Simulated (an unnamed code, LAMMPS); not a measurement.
**Amorphous 62In2O3-38SiO2 (mol %) (89 atoms): geometry optimisation**

Wanted: the relaxed structure of amorphous 62In2O3-38SiO2 (mol %) (89 atoms) and its electronic structure.

Main program and level: unnamed code; Kohn-Sham DFT, r2SCAN, PAW (set soft_2), plane waves.

This is a report of a sequence of runs, with most program output left out.

## 1. Starting point

The cell holds 89 atoms: 26 In, 8 Si and 55 O. Its edges and angles: a = 10.779 Å, b = 10.779 Å, c = 10.779 Å, α = 90.0°, β = 90.0°, γ = 90.0°. 89 atoms (26 Sc, 8 Si, 55 O) placed at random at 3.2 g/cm³, melted at 5000 K for 10 ps at fixed volume with the Morse and Coulomb pair potential with partial charges (Pedone, Malavasi, Menziani, Cormack and Segre, J. Phys. Chem. B 110, 11780 (2006)). Quenched from 5000 K to 300 K at 50 K/ps and fixed volume, held 10 ps at zero pressure, then minimised at fixed cell. Then Sc was replaced by In and the cell scaled by 1.031 (the potential has no terms for the new elements, so the cell is a start for a DFT relaxation).

Before any run, some limits are plain. The quench rate of 50 K/ps is orders of magnitude faster than experiment, which tends to freeze in extra defects. The network of bonds at the start is that of the classical potential that made the cell. Sampling is at Γ alone, for a cell whose shortest periodic width is 11 Å.

## 2. How the cell was made

A classical potential supplies the starting structure, since it reaches far longer times than DFT.

This step: classical MD, Morse and Coulomb pair potential with partial charges (Pedone, Malavasi, Menziani, Cormack and Segre, J. Phys. Chem. B 110, 11780 (2006)) (LAMMPS 22 Jul 2025 - Update 4).

in.lmp

```
# melt-quench of Sc26Si8O55
units metal
atom_style charge
boundary p p p
region box block 0 10.5643 0 10.5643 0 10.5643
create_box 3 box
mass 1 44.9559   # Sc
mass 2 28.0850   # Si
mass 3 15.9990   # O
create_atoms 1 random 26 646084 NULL overlap 1.5 maxtry 2000
create_atoms 2 random 8 646091 NULL overlap 1.5 maxtry 2000
create_atoms 3 random 55 646098 NULL overlap 1.5 maxtry 2000
pair_style hybrid/overlay pedone 5.5 coul/long 8.0
pair_coeff * * coul/long
pair_coeff 1 3 pedone 0.000333 3.144445 3.200000 2.6   # Sc-O
pair_coeff 2 3 pedone 0.340554 2.006700 2.100000 1   # Si-O
pair_coeff 3 3 pedone 0.042395 1.379316 3.618701 22   # O-O
set type 1 charge 1.8
set type 2 charge 2.4
set type 3 charge -1.2
kspace_style pppm 1.0e-4
neigh_modify delay 0 every 1 check yes
thermo_style custom step time temp pe press density
thermo_modify norm yes
timestep 0.002
thermo 100
min_style cg
minimize 1e-4 1e-4 200 2000
reset_timestep 0
velocity all create 5000 646085 mom yes dist gaussian
fix lim all nve/limit 0.05
fix lan all langevin 5000 5000 0.2 646086 zero yes
thermo 500
run 1000 post no
# [... 10 lines left out ...]
thermo 1666
fix md all npt temp 300 300 0.2 iso 0 0 2
run 5000 post no
unfix md
thermo 100
min_style cg
minimize 0 1e-3 2000 20000
write_dump all custom glass.dump id type xs ys zs modify sort id
```

Run with:

```sh
$ lmp -in in.lmp -log none -nocite
```

## 3. Single point at the start

A single point comes first, to see the forces before anything moves.

input.yaml

```yaml
crystal:
  lattice:
    - [10.77896, 0.0, 0.0]
    - [0.0, 10.77896, 0.0]
    - [0.0, 0.0, 10.77896]
  atoms:
    - { symbol: In, position: [0.53422, 0.4316, 0.2555] }
    - { symbol: In, position: [0.33028, 0.69431, 0.54693] }
    - { symbol: In, position: [0.42268, 0.68073, 0.92719] }
    - { symbol: In, position: [0.87413, 0.13303, 0.63822] }
    - { symbol: In, position: [0.59191, 0.18413, 0.77094] }
    - { symbol: In, position: [0.13772, 0.66649, 0.06599] }
    - { symbol: In, position: [0.79184, 0.60899, 0.41451] }
    - { symbol: In, position: [0.254, 0.36341, 0.04334] }
[... 77 atom lines left out ...]
    - { symbol: O, position: [0.14999, 0.20798, 0.61103] }
    - { symbol: O, position: [0.10941, 0.52214, 0.19232] }
    - { symbol: O, position: [0.31429, 0.74468, 0.10312] }
    - { symbol: O, position: [0.09582, 0.05064, 0.30039] }
kpoints:
  mp_grid: { grid: [1, 1, 1] }
hamiltonian:
  xc: r2scan
scf:
  occupations: { method: gaussian, width: 0.025 }
output:
  forces: true
```

Run with:

```sh
$ dft run input.yaml --threads 4 --pin off --max-ram 8192MiB --backend cpu --events-out ev --progress --plain --runs-dir out
```

Run time: 43 s. Hardware: 4 threads of Arm Neoverse V2, shared host; peak memory 3.5 GiB.

Numbers from this run:

```
free energy            : -182323.1396 eV
free energy per atom   : -2048.5746 eV/atom
SCF cycles             : 11
r.m.s. force component : 0.4073 eV/Å
longest force          : 1.817 eV/Å
Fermi energy           : 6.804 eV
```

The r.m.s. force component of 0.41 eV/Å sets the starting point.

Neighbours are counted within 2.52 Å (O-In), 2.16 Å (O-Si), 2.90 Å (In-In).

Length of the force by element and coordination:

| element | coordination | atoms | mean length of the force (eV/Å) | spread | least | most |
| --- | --- | --- | --- | --- | --- | --- |
| In | all | 26 | 0.721 | 0.244 | 0.306 | 1.15 |
| In | 4 | 2 | 0.686 | 0.0558 | 0.631 | 0.742 |
| In | 5 | 19 | 0.701 | 0.223 | 0.425 | 1.13 |
| In | 6 | 5 | 0.814 | 0.328 | 0.306 | 1.15 |
| O | all | 55 | 0.463 | 0.206 | 0.155 | 1.22 |
| O | 2 | 10 | 0.538 | 0.154 | 0.279 | 0.748 |
| O | 3 | 37 | 0.465 | 0.222 | 0.155 | 1.22 |
| O | 4 | 8 | 0.361 | 0.122 | 0.225 | 0.565 |
| Si | all | 8 | 1.34 | 0.29 | 0.926 | 1.82 |

## 4. Relaxation

With the cell held, the atoms are moved downhill towards a nearby minimum.

Changes to input.yaml since step 3:

```diff
@@ -15 +15,4 @@
   forces: true
+relax:
+  f_tol: 0.05
+  max_steps: 120
```

Run time: 3.5 min. Hardware: 4 threads; peak memory 3.4 GiB; 14 min of CPU time.

Relaxation path:

```
step  energy less that of the first step (eV)  largest force component (eV/Å)
   1                                   0.0000                          1.5068
   2                                  -1.2761                          1.2340
   3                                  -1.6838                          0.8829
   4                                  -1.9378                          1.1796
   5                                  -1.9855                          0.1760
   6                                  -2.0267                          0.1360
   7                                  -2.0407                          0.0303
```

The atoms that moved most (Å):

```csv
atom,dx,dy,dz,length
O66,0.398,-0.090,0.235,0.470
O60,0.089,-0.051,-0.300,0.317
Si27,0.257,0.034,0.121,0.286
In2,0.205,-0.183,0.004,0.275
O79,0.187,0.168,-0.054,0.257
In19,-0.199,-0.020,0.149,0.250
O89,-0.176,0.176,-0.016,0.249
O69,-0.052,-0.195,0.130,0.240
```

The relaxation changed the energy by -22.9 meV/atom, and atoms moved by 0.15 Å r.m.s., 0.47 Å at most.

## 5. Distances and neighbours after relaxation

Bonds before and after, by the cutoffs listed below:

```csv
pair,bonds before,bonds after,mean before (Å),mean after (Å),spread before (Å),spread after (Å)
O-In,139,140,2.206,2.211,0.139,0.135
O-Si,32,32,1.667,1.646,0.053,0.031
```

Density 5.42 g/cm³, 14.07 Å³ an atom.

g(r), total and by pair (bins of 0.2 Å):

```
r (Å)  total   O-O  O-In   O-Si  In-In  In-Si  Si-Si
 1.50   0.15  0.00  0.00   1.37   0.00   0.00   0.00
 1.70   1.33  0.00  0.00  12.01   0.00   0.00   0.00
 1.90   0.00  0.00  0.00   0.00   0.00   0.00   0.00
 2.10   2.31  0.00  6.40   0.00   0.00   0.00   0.00
 2.30   1.05  0.00  2.92   0.00   0.00   0.00   0.00
 2.50   0.38  0.46  0.56   0.00   0.00   0.00   0.00
 2.70   0.88  2.12  0.20   0.00   0.00   0.00   0.00
 2.90   0.82  1.81  0.28   0.00   0.00   0.57   0.00
 3.10   1.09  2.09  0.15   0.34   0.92   1.47   6.44
 3.30   1.18  1.64  0.35   0.73   2.41   2.62   0.00
 3.50   0.92  0.92  0.45   0.83   1.80   2.92   1.22
 3.70   1.17  0.94  0.81   1.90   3.02   0.90   0.00
 3.90   0.90  0.65  0.86   0.98   1.95   1.26   0.00
 4.10   1.13  0.86  1.35   1.68   1.23   0.28   0.92
 4.30   1.06  0.89  1.28   1.65   0.32   0.77   0.87
 4.50   0.91  0.45  1.48   1.06   0.44   0.82   0.74
 4.70   1.07  0.76  1.61   0.98   0.40   1.08   0.00
 4.90   0.99  0.83  1.29   0.84   0.55   0.90   1.93
 5.10   0.97  0.96  0.97   1.12   0.68   1.30   0.58
 5.30   0.91  1.07  0.87   0.61   0.52   1.11   1.65
```

Bonds by pair of elements; cutoffs follow the first minimum of g(r), held within bounds set by covalent radii, and pairs that aren't listed don't count as bonded:

```csv
pair A-B,cutoff (Å),bonds,mean length (Å),spread (Å),shortest (Å),B about A,A about B
O-In,2.77,140,2.21,0.135,2.00,2.54,5.38
O-Si,2.12,32,1.65,0.031,1.59,0.582,4
```

How many atoms have how many bonded neighbours:

```
element  mean  2   3   4   5   6
     In  5.38  0   0   0  16  10
      O  3.13  5  38  12   0   0
     Si     4  0   0   8   0   0
```

Bond angles (no mean is given where the spread exceeds 20°):

| angle | count | mean (°) | spread (°) |
| --- | --- | --- | --- |
| O-In-O | 310 | - | - |
| In-O-In | 136 | 111 | 17.6 |
| In-O-Si | 51 | 121 | 15.8 |
| O-Si-O | 48 | 109 | 6.3 |
| Si-O-Si | 4 | 136 | 7.5 |

Bond length by coordination (bonds to H left out):

| element | coordination | atoms | mean bond length (Å) |
| --- | --- | --- | --- |
| In | 5 | 16 | 2.18 |
| In | 6 | 10 | 2.25 |
| O | 2 | 5 | 1.83 |
| O | 3 | 38 | 2.07 |
| O | 4 | 12 | 2.26 |

Rings of the network by King's shortest-path rule, up to 12 atoms, one path for each pair of neighbours; H, halogens, alkali and alkaline-earth atoms are left out, and the last column divides by all other atoms, bonded or not:

```
ring size (atoms)  rings  per network atom
                4     39             0.438
                6     86             0.966
                8     88             0.989
               10     12             0.135
```

For some of the pairs, g(r) has its first main peak near 2.2 Å (O-In), 1.6 Å (O-Si) and 3.5 Å (In-Si). Counting bonds as in the table, 62 % of In atoms have 5, 69 % of O atoms have 3 and all Si atoms have 4 bonded neighbours. Rings of 8 atoms are the most common (39 % of those counted); sizes run from 4 to 10.

## 6. Single point at the relaxed geometry

One more single point at the end of the walk gives the fuller output and checks the residual forces.

input.yaml

```yaml
crystal:
  lattice:
    - [10.77896, 0.0, 0.0]
    - [0.0, 10.77896, 0.0]
    - [0.0, 0.0, 10.77896]
  atoms:
    - { symbol: In, position: [0.54013, 0.43956, 0.26632] }
    - { symbol: In, position: [0.34932, 0.67735, 0.54731] }
    - { symbol: In, position: [0.4404, 0.68132, 0.93063] }
    - { symbol: In, position: [0.87099, 0.11845, 0.64026] }
    - { symbol: In, position: [0.58528, 0.17248, 0.77534] }
    - { symbol: In, position: [0.13315, 0.67859, 0.06956] }
    - { symbol: In, position: [0.80089, 0.61158, 0.40719] }
    - { symbol: In, position: [0.25774, 0.36005, 0.04388] }
[... 77 atom lines left out ...]
    - { symbol: O, position: [0.13389, 0.20229, 0.60734] }
    - { symbol: O, position: [0.10876, 0.52863, 0.18778] }
    - { symbol: O, position: [0.31498, 0.74084, 0.10548] }
    - { symbol: O, position: [0.07953, 0.06693, 0.29895] }
kpoints:
  mp_grid: { grid: [1, 1, 1] }
hamiltonian:
  xc: r2scan
scf:
  occupations: { method: gaussian, width: 0.025 }
output:
  forces: true
  stress: true
  populations: true
  dos:
    method: { smearing: { sigma: 0.15 } }
    de: 0.1
    projected: { site_lists: { In: [In], O: [O], Si: [Si] } }
  eigenvalues: true
  write_density: true
  write_potential: true
  volumetric_format: npy
```

It took 54 s on 4 threads; peak memory 3.5 GiB.

The run gave:

| Item | Value |
| --- | --- |
| free energy | -182325.1802 eV |
| free energy per atom | -2048.5975 eV/atom |
| SCF cycles | 11 |
| pressure | -6.37 GPa |
| r.m.s. force component | 0.00879 eV/Å |
| longest force | 0.03048 eV/Å |
| Fermi energy | 6.768 eV |
| gap (highest filled to lowest empty level) | 1.365 eV |
| spilling of the projection | 0.005321 |

Löwdin charges by element and coordination (they lack the spilled electrons, 0.042 e an atom on average):

```csv
element,coordination,atoms,mean charge (e),spread,least,most
In,all,26,1.29,0.0202,1.25,1.33
In,5,16,1.29,0.0202,1.25,1.33
In,6,10,1.28,0.016,1.26,1.30
O,all,55,-0.796,0.0147,-0.826,-0.758
O,2,5,-0.818,0.0071,-0.825,-0.805
O,3,38,-0.798,0.0098,-0.826,-0.774
O,4,12,-0.780,0.0151,-0.806,-0.758
Si,all,8,1.75,0.0124,1.74,1.77
```

States in the cell by windows of 1 eV, zero at the Fermi level; the larger projections on atomic orbitals stand beside the total:

```
from (eV)  to (eV)  total   O p  In p  In s   In d
      -18      -17    4.3   0.0   0.5   0.1    0.4
      -17      -15    0.0   0.0   0.0   0.0    0.0
      -15      -14   57.7   1.2   0.1   0.0   56.1
      -14      -13  185.4   2.9   0.6   0.2  178.7
      -13      -12   16.9   0.3   0.2   0.1   14.3
      -12      -10    0.0   0.0   0.0   0.0    0.0
      -10       -9    2.1   1.4   0.0   0.0    0.0
       -9       -8    5.4   3.6   0.1   0.1    0.1
       -8       -7    6.5   4.3   0.2   0.6    0.1
       -7       -6   23.7  16.1   0.9   3.9    0.3
       -6       -5   36.4  25.6   2.0   5.0    0.4
       -5       -4   43.9  33.5   4.0   2.6    0.5
       -4       -3   54.2  45.1   5.2   1.1    0.6
       -3       -2   69.9  62.6   3.7   0.6    0.9
       -2       -1   77.5  73.0   1.5   0.3    1.1
       -1        0   10.4  10.0   0.1   0.0    0.1
        0        1    2.0   0.1   0.0   1.3    0.0
        1        2    0.0   0.0   0.0   0.0    0.0
        2        3    5.5   1.5   0.9   2.2    0.0
        3        4   13.0   3.4   2.2   5.4    0.0
        4        5   21.3   5.5   3.6   9.5    0.0
```

Between -22 and -18 eV lie 106 more states.

The levels nearest the highest filled one (over half full), pooled over k-points and spins:

```
level less the highest filled one (eV)  occupation
                                -0.331           2
                                -0.303           2
                                -0.267           2
                                -0.153           2
                               -0.0776           2
                                     0           2
                                  1.36           0
                                  3.50           0
                                  3.58           0
                                  3.62           0
                                  3.82           0
                                  4.09           0
```

Mean Löwdin charges: In +1.29, O -0.80, Si +1.75 e (they miss 0.53 % of the electrons, so they add up to more than the cell's charge). The largest share in the top eV of filled states is O p (96 % of the projected weight), and in the lowest eV of empty states In s (65 % of the projected weight).

The surroundings of O89, which has 2 bonded neighbours where the commonest count for O is 3, nearest first, numbered as they follow in the input and with coordinates relative to it.

| atom | x | y | z | distance (Å) | bonds | Löwdin charge (e) |
| --- | --- | --- | --- | --- | --- | --- |
| O89 | 0.00 | 0.00 | 0.00 | 0.00 | 2 | -0.82 |
| Si34 | 0.55 | 0.36 | -1.46 | 1.60 | 4 | 1.75 |
| In21 | 0.75 | 0.03 | 1.86 | 2.00 | 5 | 1.33 |
| O39 | -0.57 | -0.48 | -2.40 | 2.52 | 3 | -0.78 |
| O47 | 0.38 | 1.97 | -1.84 | 2.72 | 3 | -0.80 |
| O59 | 2.10 | -0.14 | -1.76 | 2.74 | 3 | -0.81 |
| O42 | 2.58 | 0.89 | 0.91 | 2.87 | 3 | -0.79 |
| O51 | -1.29 | -0.93 | 2.50 | 2.96 | 3 | -0.81 |
| Si28 | -1.74 | -1.68 | -1.99 | 3.13 | 4 | 1.74 |
| O77 | 0.91 | 2.92 | 0.90 | 3.19 | 2 | -0.81 |

The column of bonds counts only the pairs O-In within 2.77 Å, O-Si within 2.12 Å; other neighbours, such as metal atoms beside each other in a compound, aren't counted, and periodic images can show an atom twice.

## 7. Outcome

| Item | Value |
| --- | --- |
| energy change in the relaxation | -22.93 meV/atom |
| r.m.s. displacement | 0.1528 Å |
| largest displacement | 0.4703 Å |
| free energy per atom | -2048.5975 eV/atom |
| pressure | -6.37 GPa |
| r.m.s. force component | 0.00879 eV/Å |
| gap (highest filled to lowest empty level) | 1.365 eV |
| wall time of the 3 DFT runs | 5.1 min |

**Reading.** Relaxation lowers the energy by 22.9 meV/atom and moves atoms by 0.15 Å r.m.s.; the r.m.s. force component goes from 0.41 to 0.0088 eV/Å. By the final cutoffs 3 of 171 bonded pairs parted and 4 joined. First to last step the energy falls by 2.041 eV; the largest move, 0.47 Å, is that of O66. The O-Si bonds change most in mean length: from 1.667 Å (spread 0.053) to 1.646 Å (spread 0.031). Counting bonds as in the table, 62 % of In atoms have 5, 69 % of O atoms have 3 and all Si atoms have 4 bonded neighbours. Between filled and empty levels lie 1.36 eV (at Γ alone); a semilocal functional tends to put such gaps too low. In a disordered cell it changes from sample to sample, and tail or defect levels can set it.

Caveats: The network of bonds at the start is that of the classical potential that made the cell; in DFT 3 of its 171 bonded pairs passed out of the cutoffs and 4 came within them. The pressure of -6.4 GPa says that the cell would shrink at this level of theory.

[Logs are printed without paths, hosts, clocks, repeated set-up lines and the standing remarks that a program may print on its own settings, such as how far it seeks lower states.]

[Hosts, paths, dates, database ids (printed as entryN), source tags and the programs' standing remarks are cut or masked in the printed files.]
